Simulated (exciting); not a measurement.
## SnS: the S L₂,₃ edge from the Bethe–Salpeter equation

Aim: the S L₂,₃ absorption edge of SnS with the electron–hole interaction treated explicitly, and what each term of the kernel does.

Main program and level: exciting sodium; X-ray absorption, core-level Bethe-Salpeter equation, exchange and statically screened direct term, Tamm-Dancoff, all-electron LAPW+lo LDA.

### 1. The starting structure

It takes space group Fm-3m (No. 225, cubic). Conventional cell: a = 5.800 Å, b = 5.800 Å, c = 5.800 Å, α = 90.00°, β = 90.00°, γ = 90.00°. Sn has 6 S at 2.90 Å nearest. S has 6 Sn at 2.90 Å nearest. Farther neighbours and most contacts between anions are not listed.

Coordinates:

```cif
data_structure
_symmetry_space_group_name_H-M 'Fm-3m'
_symmetry_Int_Tables_number 225
_cell_length_a 5.8000
_cell_length_b 5.8000
_cell_length_c 5.8000
_cell_angle_alpha 90.000
_cell_angle_beta 90.000
_cell_angle_gamma 90.000
_cell_volume 195.11
loop_
_atom_site_label
_atom_site_type_symbol
_atom_site_symmetry_multiplicity
_atom_site_Wyckoff_symbol
_atom_site_fract_x
_atom_site_fract_y
_atom_site_fract_z
_atom_site_occupancy
Sn1 Sn 4 b 0.50000 0.00000 0.00000 1
S1 S 4 a 0.00000 0.00000 0.00000 1
```

Differences between curves are given as r.m.s. difference over r.m.s. height.

### 2. The self-consistent potential

The species files are the program's own, with muffin-tin radii set in the input.

File input.xml:

```
<input>
  <title>SnS</title>
  <structure speciespath="." autormt="false" epslat="1.0e-5">
    <crystal>
      <basevect>0.0000000000 5.4802057604 5.4802057604</basevect>
      <basevect>5.4802057604 0.0000000000 5.4802057604</basevect>
      <basevect>5.4802057604 5.4802057604 0.0000000000</basevect>
    </crystal>
    <species speciesfile="Sn.xml" rmt="2.300">
      <atom coord="0.5000000000 0.5000000000 0.5000000000"/>
    </species>
    <species speciesfile="S.xml" rmt="2.300">
      <atom coord="0.0000000000 0.0000000000 0.0000000000"/>
    </species>
  </structure>
  <groundstate do="fromscratch" xctype="LDA_PW" ngridk="4 4 4" rgkmax="7" gmaxvr="14" nempty="8" swidth="0.001" maxscl="100" epsengy="1e-5"/>
</input>
```

Started as:

```sh
> OMP_NUM_THREADS=1 mpirun -n 2 exciting
```

The log of the run:

```text
EXCITING SODIUM started
********************************************************************************
* Ground-state run starting from atomic densities                              *
********************************************************************************
+ Starting initialization                                                      +
 Lattice vectors (cartesian) :
      0.0000000000      5.4802057604      5.4802057604
      5.4802057604      0.0000000000      5.4802057604
      5.4802057604      5.4802057604      0.0000000000
 Reciprocal lattice vectors (cartesian) :
     -0.5732618064      0.5732618064      0.5732618064
      0.5732618064     -0.5732618064      0.5732618064
      0.5732618064      0.5732618064     -0.5732618064
 Unit cell volume                           :     329.1702597948
 Brillouin zone volume                      :       0.7535620429
 Species :    1 (Sn)
     parameters loaded from                 :    Sn.xml
     name                                   :    tin
     nuclear charge                         :     -50.00000000
     electronic charge                      :      50.00000000
     atomic mass                            :  216395.09200000
     muffin-tin radius                      :       2.30000000
     # of radial points in muffin-tin       :     400
     atomic positions (lattice) :
       1 :   0.00000000  0.00000000  0.00000000
 Species :    2 (S)
     parameters loaded from                 :    S.xml
     name                                   :    sulphur
     nuclear charge                         :     -16.00000000
     electronic charge                      :      16.00000000
     atomic mass                            :   58452.74216000
     muffin-tin radius                      :       2.30000000
     # of radial points in muffin-tin       :     300
     atomic positions (lattice) :
       1 :   0.50000000  0.50000000  0.50000000
 Total number of atoms per unit cell        :       2
 Spin treatment                             :    spin-unpolarised
 Number of Bravais lattice symmetries       :      48
 Number of crystal symmetries               :      48
 k-point grid                               :       4    4    4
 Total number of k-points                   :       8
 k-point set is reduced with crystal symmetries
 R^MT_min * |G+k|_max (rgkmax)              :       7.00000000
 Species with R^MT_min                      :       1 (Sn)
 Maximum |G+k| for APW functions            :       3.04347826
 Maximum |G| for potential and density      :      14.00000000
 G-vector grid sizes                        :      36    36    36
 Total number of G-vectors                  :   15353
 Maximum angular momentum used for
     APW functions                          :       8
     computing H and O matrix elements      :       8
     potential and density                  :       8
     inner part of muffin-tin               :       2
 Total nuclear charge                       :     -66.00000000
 Total electronic charge                    :      66.00000000
 Total core charge                          :      40.00000000
 Total valence charge                       :      26.00000000
 Number of empty states                     :       8
 Total number of valence states             :      22
 Maximum Hamiltonian size                   :     190
 Maximum number of plane-waves              :     169
 Total number of local-orbitals             :      21
 Exchange-correlation type                  :       3
     Perdew-Wang, Phys. Rev. B 45, 13244 (1992)
 Smearing scheme                            :    Gaussian
 Smearing width                             :       0.00100000
 Using multisecant Broyden potential mixing
+ Ending initialization                                                        +
********************************************************************************
* Groundstate module started                                                   *
********************************************************************************
 Output level for this task is set to normal
+ Self-consistent loop started                                                 +
 Density and potential initialised from atomic data
+ SCF iteration number :    1                                                  +
 Total energy                               :     -6568.50307086
 _______________________________________________________________
 Fermi energy                               :         0.20547183
 Kinetic energy                             :      6899.85192893
 Coulomb energy                             :    -13283.98043106
 Exchange energy                            :      -178.33893707
 Correlation energy                         :        -6.03563166
 DOS at Fermi energy (states/Ha/cell)       :         0.00000000
 Electron charges :
     core                                   :        40.00000000
     core leakage                           :         0.00044288
     valence                                :        26.00000000
     interstitial                           :         3.86068411
     charge in muffin-tin spheres :
                  atom     1    Sn          :        47.17358493
                  atom     2     S          :        14.96573096
     total charge in muffin-tins            :        62.13931589
     total charge                           :        66.00000000
 Estimated fundamental gap                  :         0.01368642
        valence-band maximum at    3      0.5000  0.0000  0.0000
     conduction-band minimum at    3      0.5000  0.0000  0.0000
[... further iterations ...]
| Convergence targets achieved. Performing final SCF iteration                 +
 Total energy                               :     -6571.79710352
 _______________________________________________________________
 Fermi energy                               :         0.20071490
 Kinetic energy                             :      6897.01762450
 Coulomb energy                             :    -13284.47183175
 Exchange energy                            :      -178.30971426
 Correlation energy                         :        -6.03318200
 DOS at Fermi energy (states/Ha/cell)       :         0.00000000
 Electron charges :
     core                                   :        40.00000000
     core leakage                           :         0.00043856
     valence                                :        26.00000000
     interstitial                           :         4.01895789
     charge in muffin-tin spheres :
                  atom     1    Sn          :        47.28739708
                  atom     2     S          :        14.69364503
     total charge in muffin-tins            :        61.98104211
     total charge                           :        66.00000000
 Estimated fundamental gap                  :         0.02360219
        valence-band maximum at    3      0.5000  0.0000  0.0000
     conduction-band minimum at    3      0.5000  0.0000  0.0000
+ Self-consistent loop stopped                                                 +
 STATE.OUT is written
********************************************************************************
* Groundstate module stopped                                                   *
********************************************************************************
 Total time spent (seconds)                 :        11.15
- CAUTION! Warnings have been written in file WARNING.OUT !                    -
| EXCITING SODIUM stopped                                                      =
```

It took 12 s on 2 MPI ranks of AMD EPYC 9R14 (Zen 4), shared host.

The warnings file holds hints only, no warning.

The mesh shows a gap of 0.64 eV. Core levels (Dirac, from the valence top):

| atom | level | energy (eV) |
| --- | --- | --- |
| S | 1s1/2 | -2391.0 |
| S | 2s1/2 | -204.9 |
| S | 2p1/2 | -151.4 |
| S | 2p3/2 | -150.2 |

### 3. A richer basis for the empty states

Each species file gets more local orbitals, built from u and its energy derivative at 0.15 Ha and u at 0.9 Ha.

input.xml is that of step 2.

File SPECIES.xml, added lines:

```
<lo l="L">  <!-- L = 0, 1, 2 -->
  <wf matchingOrder="0" trialEnergy="0.1500" searchE="false"/>
  <wf matchingOrder="1" trialEnergy="0.1500" searchE="false"/>
  <wf matchingOrder="0" trialEnergy="0.9000" searchE="false"/>
</lo>
```

Started as:

```sh
> OMP_NUM_THREADS=1 mpirun -n 2 exciting
```

The log of the run:

```text
EXCITING SODIUM started
********************************************************************************
* Ground-state run starting from atomic densities                              *
********************************************************************************
+ Starting initialization                                                      +
[... lattice and species ...]
 Spin treatment                             :    spin-unpolarised
 Number of Bravais lattice symmetries       :      48
[...]
+ Self-consistent loop stopped                                                 +
 STATE.OUT is written
********************************************************************************
* Groundstate module stopped                                                   *
********************************************************************************
 Total time spent (seconds)                 :        10.46
- CAUTION! Warnings have been written in file WARNING.OUT !                    -
| EXCITING SODIUM stopped                                                      =
[key lines of the parts left out:]
Total energy                               :     -6571.79736061
Fermi energy                               :         0.20096298
```

Elapsed: 12 s, on 2 MPI ranks.

Against the first ground state the total energy moves by -4 meV an atom and the gap by 0.01 eV.

(Continued in part 2 of 3.)

[Banner, clock and machine lines of the logs are left out without a mark of their own.]

[Logs are printed without paths, hosts, clocks, repeated set-up lines and the standing remarks that a program may print on its own settings, such as how far it seeks lower states.]

[Hosts, paths, dates, database ids (printed as entryN), source tags and the programs' standing remarks are cut or masked in the printed files.]
